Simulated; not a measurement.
# Hf (Im-3m, 1 atom in the cell): cost and accuracy of phonon frequencies, part 2 of 3

Which level is worth its cost for the vibrations of Hf (Im-3m, 1 atom in the cell)?

DFT PBEsol, scalar-relativistic, plane waves, PAW (the session's first sound run).

So far, highest frequency on the path or at a solved wavevector (cm⁻¹): step 5 (phonons at this level, cutoff 420 eV, task phonons by linear response, PBEsol, PAW) 138; step 7 (phonons at this level, cutoff 420 eV, task phonons by linear response (run 2), LDA, PAW) 140.

This is not the structure that Hf takes at ambient pressure and room temperature (hexagonal, No. 194); it is a model or a phase of other conditions.

### Step 8. Relaxation at the next level, cutoff 420 eV, level PBE, PAW

PBE is the common GGA; it tends to give cells a little large. The cell is relaxed at this level first, starting from the base cell; the level goes from PBEsol, PAW to PBE, PAW.

This step: DFT PBE, scalar-relativistic, plane waves, PAW.

The input, input.yaml:

```yaml
crystal:
  lattice:
    - [-1.7446276143, 1.7446276143, 1.7446276143]
    - [1.7446276143, -1.7446276143, 1.7446276143]
    - [1.7446276143, 1.7446276143, -1.7446276143]
  atoms:
    - { symbol: Hf, position: [0.0, 0.0, 0.0] }
kpoints:
  mp_grid: { grid: [16, 16, 16] }
hamiltonian:
  xc: pbe
scf:
  occupations: { method: methfessel_paxton, width: 0.2 }
output:
  forces: true
  stress: true
  eigenvalues: true
relax:
  adjacent_minimum: "off"
  f_tol: 0.001
  max_steps: 60
  cell: { stress_tol: 0.01 }
```

Launch:

```
dft run input.yaml --threads 4 --pin off --max-ram 7168MiB --backend cpu --events-out ev --progress --plain --runs-dir out
```

Numbers of over 12 decimals in the logs are rounded to 6 here.

Log:

```text
[...]
Crystal: 1 atoms, lattice volume = 21.241 Å³
Basis set: ecut = 420 eV, 381 PW (Γ), exchange–correlation on 48×48×48 points (8 copies of the dense FFT grid, shifted against one another)
Bands: 17, of which v1, the nominal top of the filled ones, is band 13 counted from 1 (12 counted from 0)
Symmetry: 48 space group operations
[...]
k-points: 145 of 4096
[...]
k-point 144: bands = [... 9 lower, 8.2627, 8.2627, 17.0737, 17.0737, 26.4828, 26.4828, 26.4828, 26.9314]
--- Relaxed structure (4 steps of the walk, 3 accepted, 1 SCFs on fresh bases) ---
[...]
cell:  # Å, volume = 22.2581 Å³
    - [-1.772050, 1.772050, 1.772050]
    - [1.772050, -1.772050, 1.772050]
    - [1.772050, 1.772050, -1.772050]
  atoms:
    - { symbol: Hf, position: [0.0, 0.0, 0.0] }
[key lines of the parts left out:]
SCF converged after 7 iterations
Free energy (F): -15721.182596 eV
Fermi energy:    19.670095 eV
P = ⅓ Tr σ = -0.0019 GPa (-0.019 kbar)
```

Run time: 3.9 s. Hardware: 4 threads of Arm Neoverse V2, shared host; peak memory 0.36 GiB; 14 s of CPU time.

The steps of the relaxation:

```tsv
step	energy less that of the first step (eV)	largest force component (eV/Å)	pressure (GPa)	volume (Å³)
1	0.0000	0.0000	5.06	21.24
2	0.0047	0.0000	-4.92	23.49
3	-0.0152	0.0000	-0.31	22.33
4	-0.0153	0.0000	0.00	22.26
5*	-0.0155	0.0000	0.00	22.26
```

Relaxation steps marked * repeat the geometry before them on a plane-wave basis chosen anew for their cell, so energy and pressure can jump there. Relaxation step 2 was tried and not accepted.

```tsv
conventional cell, symmetrised	before	after	change
a (Å)	3.489	3.544	+1.6 %
b (Å)	3.489	3.544	+1.6 %
c (Å)	3.489	3.544	+1.6 %
volume (Å³/atom)	21.24	22.26	+4.8 %
```

Final coordinates:

```
Hf
1.0
    -1.77205    1.77205    1.77205
     1.77205   -1.77205    1.77205
     1.77205    1.77205   -1.77205
Hf
1
Direct
  0.00000 0.00000 0.00000
```

The volume is 22.26 Å³/atom, +4.8 % against the base level.

The cell grew by 4.8 % in volume.

### Step 9. Phonons at this level, cutoff 420 eV, task phonons by linear response (run 3)

Phonons at this level's own cell.

The input, input.yaml:

```yaml
crystal:
  lattice:
    - [-1.7720497863, 1.7720497863, 1.7720497863]
    - [1.7720497863, -1.7720497863, 1.7720497863]
    - [1.7720497863, 1.7720497863, -1.7720497863]
  atoms:
    - { symbol: Hf, position: [0.0, 0.0, 0.0] }
kpoints:
  mp_grid: { grid: [16, 16, 16] }
hamiltonian:
  xc: pbe
scf:
  occupations: { method: methfessel_paxton, width: 0.2 }
output:
  eigenvalues: true
phonons:
  method: dfpt
  qmesh: [4, 4, 4]
  temperatures: { t_max: 1000, t_step: 50 }
  qpath:
    path:
      - [[0.0, 0.0, 0.0], [0.5, -0.5, 0.5], [0.0, 0.0, 0.5], [0.0, 0.0, 0.0], [0.25, 0.25, 0.25], [0.5, -0.5, 0.5]]
      - [[0.25, 0.25, 0.25], [0.0, 0.0, 0.5]]
    npoints: 10
```

Log:

```text
[...]
Crystal: 1 atoms, lattice volume = 22.258 Å³
Basis set: ecut = 420 eV, 429 PW (Γ), exchange–correlation on 48×48×48 points (8 copies of the dense FFT grid, shifted against one another)
Bands: 17, of which v1, the nominal top of the filled ones, is band 13 counted from 1 (12 counted from 0)
Symmetry: 48 space group operations
k-points: 145 of 4096
[...]
k-point 144: bands = [... 9 lower, 8.2627, 8.2627, 17.0737, 17.0737, 26.4828, 26.4828, 26.4828, 26.9314]
[...]
ASR residual: 1.443e-5 → 0.000e0 eV/Å²; symmetrization residual: 8.489e-12 eV/Å²
  ASR residual per site (eV/Å²): 1.44e-5
  Γ frequencies (cm⁻¹): 0.00 0.00 0.00
--- Phonons (arbitrary-q DFPT): 8 irreducible q on the 4×4×4 mesh ---
[...]
interpolated dispersion: 62 rows × 3 modes
[...]
[key lines of the parts left out:]
SCF converged after 9 iterations
Free energy (F): -15721.182596 eV
Fermi energy:    19.670095 eV
```

The job ended after 2.7 min (4 threads; peak memory 4.1 GiB; 10 min of CPU time).

Interpolated from a 4×4×4 q mesh. Phonon branches along the path, in cm⁻¹:

```tsv
point	branch 1	branch 2	branch 3
Γ	0	0	0
halfway	70	91	91
H	130	130	130
halfway	94	114	116
N	-91	90	93
halfway	-50	56	90
Γ	0	0	0
halfway	-48	-48	114
P	-54	-54	-54
halfway	82	101	101
H	130	130	130
jump to P	-54	-54	-54
halfway	-90	59	78
N	-91	90	93
```

The phonon branches as a text plot (rows in cm⁻¹):

```
    125 |         *******                               ***
    116 |        **     **                 **         **
    107 |       **      * *               *  *        *
     98 |                * ******                    *
     89 |     ***           ***  *       *          *         ***
     79 |                      ** *           *      *
     70 |    ***          *                        *         **
     61 |   **                   * *    *
     52 |   *                                               *
     42 |  *                      * *          *  * *        *
     33 |  *                       *   *
     24 | *                         **
     15 | *                          *
      5 |                              *
     -4 |*                           ** *
    -13 |                           *                       *
    -22 |                          *     *
    -31 |                                 *      *         *
    -41 |                         *
    -50 |                        *         *    *  *       *
    -59 |                                   *
    -68 |                  *                 ***  *        *
    -78 |                       *                *
    -87 |                   ****                            *****
         Γ           H       N        Γ         P        H|P    N
```

The highest frequency on the path or at a solved wavevector is 130.1 cm⁻¹, -8.2 cm⁻¹ against the base run, at a volume +4.8 % from the base. Acoustic zeros apart, the lowest mode solved is imaginary, 91.3i cm⁻¹, so the energy falls along it.

### Step 10. Relaxation at the next level, cutoff 500 eV, level r2SCAN, PAW

The meta-GGA r2SCAN uses the kinetic energy density and often gives cells nearer experiment than a GGA. The cell is relaxed at this level first, starting from the base cell; the level goes from PBEsol, PAW to r2SCAN, PAW, with a cutoff of 500 eV.

This step: DFT r2SCAN, scalar-relativistic, plane waves, PAW.

input.yaml, the sections that differ from step 9:

```yaml
crystal:
  lattice:
    - [-1.7446276143, 1.7446276143, 1.7446276143]
    - [1.7446276143, -1.7446276143, 1.7446276143]
    - [1.7446276143, 1.7446276143, -1.7446276143]
  atoms:
    - { symbol: Hf, position: [0.0, 0.0, 0.0] }
hamiltonian:
  xc: r2scan
output:
  forces: true
  stress: true
  eigenvalues: true
relax:
  adjacent_minimum: "off"
  f_tol: 0.001
  max_steps: 60
  cell: { stress_tol: 0.01 }
# kpoints, scf: as in step 9
# phonons: removed
```

Log:

```text
[...]
Crystal: 1 atoms, lattice volume = 21.241 Å³
Basis set: ecut = 500 eV, 555 PW (Γ), exchange–correlation on 96×96×96 points (64 copies of the dense FFT grid, shifted against one another)
Bands: 17, of which v1, the nominal top of the filled ones, is band 13 counted from 1 (12 counted from 0)
Symmetry: 48 space group operations
[...]
k-points: 145 of 4096
[...]
k-point 144: bands = [... 9 lower, 8.0630, 8.0630, 16.9204, 16.9204, 26.8462, 26.8462, 26.8462, 27.3119]
--- Relaxed structure (4 steps of the walk, 3 accepted, 1 SCFs on fresh bases) ---
[...]
cell:  # Å, volume = 22.1414 Å³
    - [-1.768947, 1.768947, 1.768947]
    - [1.768947, -1.768947, 1.768947]
    - [1.768947, 1.768947, -1.768947]
  atoms:
    - { symbol: Hf, position: [0.0, 0.0, 0.0] }
[key lines of the parts left out:]
SCF converged after 8 iterations
Free energy (F): -15732.853695 eV
Fermi energy:    19.683957 eV
P = ⅓ Tr σ = -0.0025 GPa (-0.025 kbar)
```

Elapsed: 7.9 s, on 4 threads; peak memory 0.44 GiB; 29 s of CPU time.

The steps of the relaxation:

```tsv
step	energy less that of the first step (eV)	largest force component (eV/Å)	pressure (GPa)	volume (Å³)
1	0.0000	0.0000	4.42	21.24
2	0.0031	0.0000	-4.38	23.20
3	-0.0119	0.0000	-0.19	22.18
4	-0.0120	0.0000	-0.01	22.14
5*	-0.0121	0.0000	0.00	22.14
```

Relaxation steps marked * repeat the geometry before them on a plane-wave basis chosen anew for their cell, so energy and pressure can jump there. Relaxation step 2 was tried and not accepted.

```tsv
conventional cell, symmetrised	before	after	change
a (Å)	3.489	3.538	+1.4 %
b (Å)	3.489	3.538	+1.4 %
c (Å)	3.489	3.538	+1.4 %
volume (Å³/atom)	21.24	22.14	+4.2 %
```

Final coordinates:

```xyz
1
Lattice="-1.7689 1.7689 1.7689 1.7689 -1.7689 1.7689 1.7689 1.7689 -1.7689" Properties=species:S:1:pos:R:3 pbc="T T T"
Hf    0.0000    0.0000    0.0000
```

The volume is 22.14 Å³/atom, +4.2 % against the base level.

The cell grew by 4.2 % in volume.

### Step 11. Phonons at this level, cutoff 500 eV, task phonons by linear response

Phonons at this level's own cell.

The input, input.yaml:

```yaml
crystal:
  lattice:
    - [-1.7689465816, 1.7689465816, 1.7689465816]
    - [1.7689465816, -1.7689465816, 1.7689465816]
    - [1.7689465816, 1.7689465816, -1.7689465816]
  atoms:
    - { symbol: Hf, position: [0.0, 0.0, 0.0] }
kpoints:
  mp_grid: { grid: [16, 16, 16] }
hamiltonian:
  xc: r2scan
scf:
  occupations: { method: methfessel_paxton, width: 0.2 }
output:
  eigenvalues: true
phonons:
  method: dfpt
  qmesh: [4, 4, 4]
  temperatures: { t_max: 1000, t_step: 50 }
  qpath:
    path:
      - [[0.0, 0.0, 0.0], [0.5, -0.5, 0.5], [0.0, 0.0, 0.5], [0.0, 0.0, 0.0], [0.25, 0.25, 0.25], [0.5, -0.5, 0.5]]
      - [[0.25, 0.25, 0.25], [0.0, 0.0, 0.5]]
    npoints: 10
```

Log:

```text
[...]
Crystal: 1 atoms, lattice volume = 22.141 Å³
Basis set: ecut = 500 eV, 555 PW (Γ), exchange–correlation on 120×120×120 points (125 copies of the dense FFT grid, shifted against one another)
Bands: 17, of which v1, the nominal top of the filled ones, is band 13 counted from 1 (12 counted from 0)
Symmetry: 48 space group operations
k-points: 349 of 4096 (irreducible under 8 space group operations, time reversal used)
[...]
k mesh reduced under 8 symmetry operations, with k and −k counted as one. Each operation leaves every solved perturbation unchanged. A smaller set is not considered because the functional reads the kinetic-energy density
  ASR residual: 7.982e-6 → 0.000e0 eV/Å²; symmetrization residual: 5.598e-20 eV/Å²
  ASR residual per site (eV/Å²): 7.98e-6
  Γ frequencies (cm⁻¹): 0.00 0.00 0.00
--- Phonons (arbitrary-q DFPT): 8 irreducible q on the 4×4×4 mesh ---
[...]
interpolated dispersion: 62 rows × 3 modes
[...]
[key lines of the parts left out:]
SCF converged after 10 iterations
Free energy (F): -15732.853695 eV
Fermi energy:    19.683957 eV
```

The job ended after 12 min (4 threads; peak memory 4.1 GiB).

The highest frequency on the path or at a solved wavevector is 133.6 cm⁻¹, -4.7 cm⁻¹ against the base run, at a volume +4.2 % from the base. Acoustic zeros apart, the lowest mode solved is imaginary, 104.7i cm⁻¹, so the energy falls along it.

### Step 12. Relaxation at the next level, cutoff 250 eV, level PBEsol, PAW, 250 eV

This rung keeps the level and lowers the cutoff, to see what a cheap basis costs in accuracy. The cell is relaxed at this level first, starting from the base cell; the level goes from PBEsol, PAW to PBEsol, PAW, 250 eV, with a cutoff of 250 eV.

This step: DFT PBEsol, scalar-relativistic, plane waves, PAW.

The input, input.yaml:

```yaml
crystal:
  lattice:
    - [-1.7446276143, 1.7446276143, 1.7446276143]
    - [1.7446276143, -1.7446276143, 1.7446276143]
    - [1.7446276143, 1.7446276143, -1.7446276143]
  atoms:
    - { symbol: Hf, position: [0.0, 0.0, 0.0] }
kpoints:
  mp_grid: { grid: [16, 16, 16] }
hamiltonian:
  xc: pbesol
scf:
  occupations: { method: methfessel_paxton, width: 0.2 }
output:
  forces: true
  stress: true
  eigenvalues: true
basis:
  ecutwfc: 250.0
relax:
  adjacent_minimum: "off"
  f_tol: 0.001
  max_steps: 60
  cell: { stress_tol: 0.01 }
```

Log:

```text
Warning: basis.ecutwfc = 250 eV is below the records' recommended 420 eV, and the density's cutoff is lower with it unless basis.ecutrho_ratio is high enough to keep the records' density cutoff: compare with a run at a higher cutoff
Engine: dft, aarch64-unknown-linux-gnu
Pseudopotentials: kind: paw
Pseudopotential: Hf, paw, valence charge 26, recommended cutoff 420 eV (normal), Hf.paw
Functional definition: PBEsol
  exchange = pbesol_x
[...]
cell:  # Å, volume = 21.0907 Å³
    - [-1.740513, 1.740513, 1.740513]
    - [1.740513, -1.740513, 1.740513]
    - [1.740513, 1.740513, -1.740513]
  atoms:
    - { symbol: Hf, position: [0.0, 0.0, 0.0] }
[key lines of the parts left out:]
Free energy (F): -15596.909113 eV
Fermi energy:    20.618972 eV
P = ⅓ Tr σ = 0.0291 GPa (0.291 kbar)
```

Wall time 24 s (4 threads); peak memory 0.31 GiB.

The run stopped before the relaxation met all its tests.

The program's message: “variable-cell relaxation did not converge after 61 `relax_step` rows, as none of its last 26 fresh-basis SCF(s) at a relaxed cell met both thresholds with a finite energy. The last misses `relax.cell. …”

[end of part 2 of 3]

[Logs are printed without paths, hosts, clocks, repeated set-up lines and the standing remarks that a program may print on its own settings, such as how far it seeks lower states.]

[Hosts, paths, dates, database ids (printed as entryN), source tags and the programs' standing remarks are cut or masked in the printed files.]
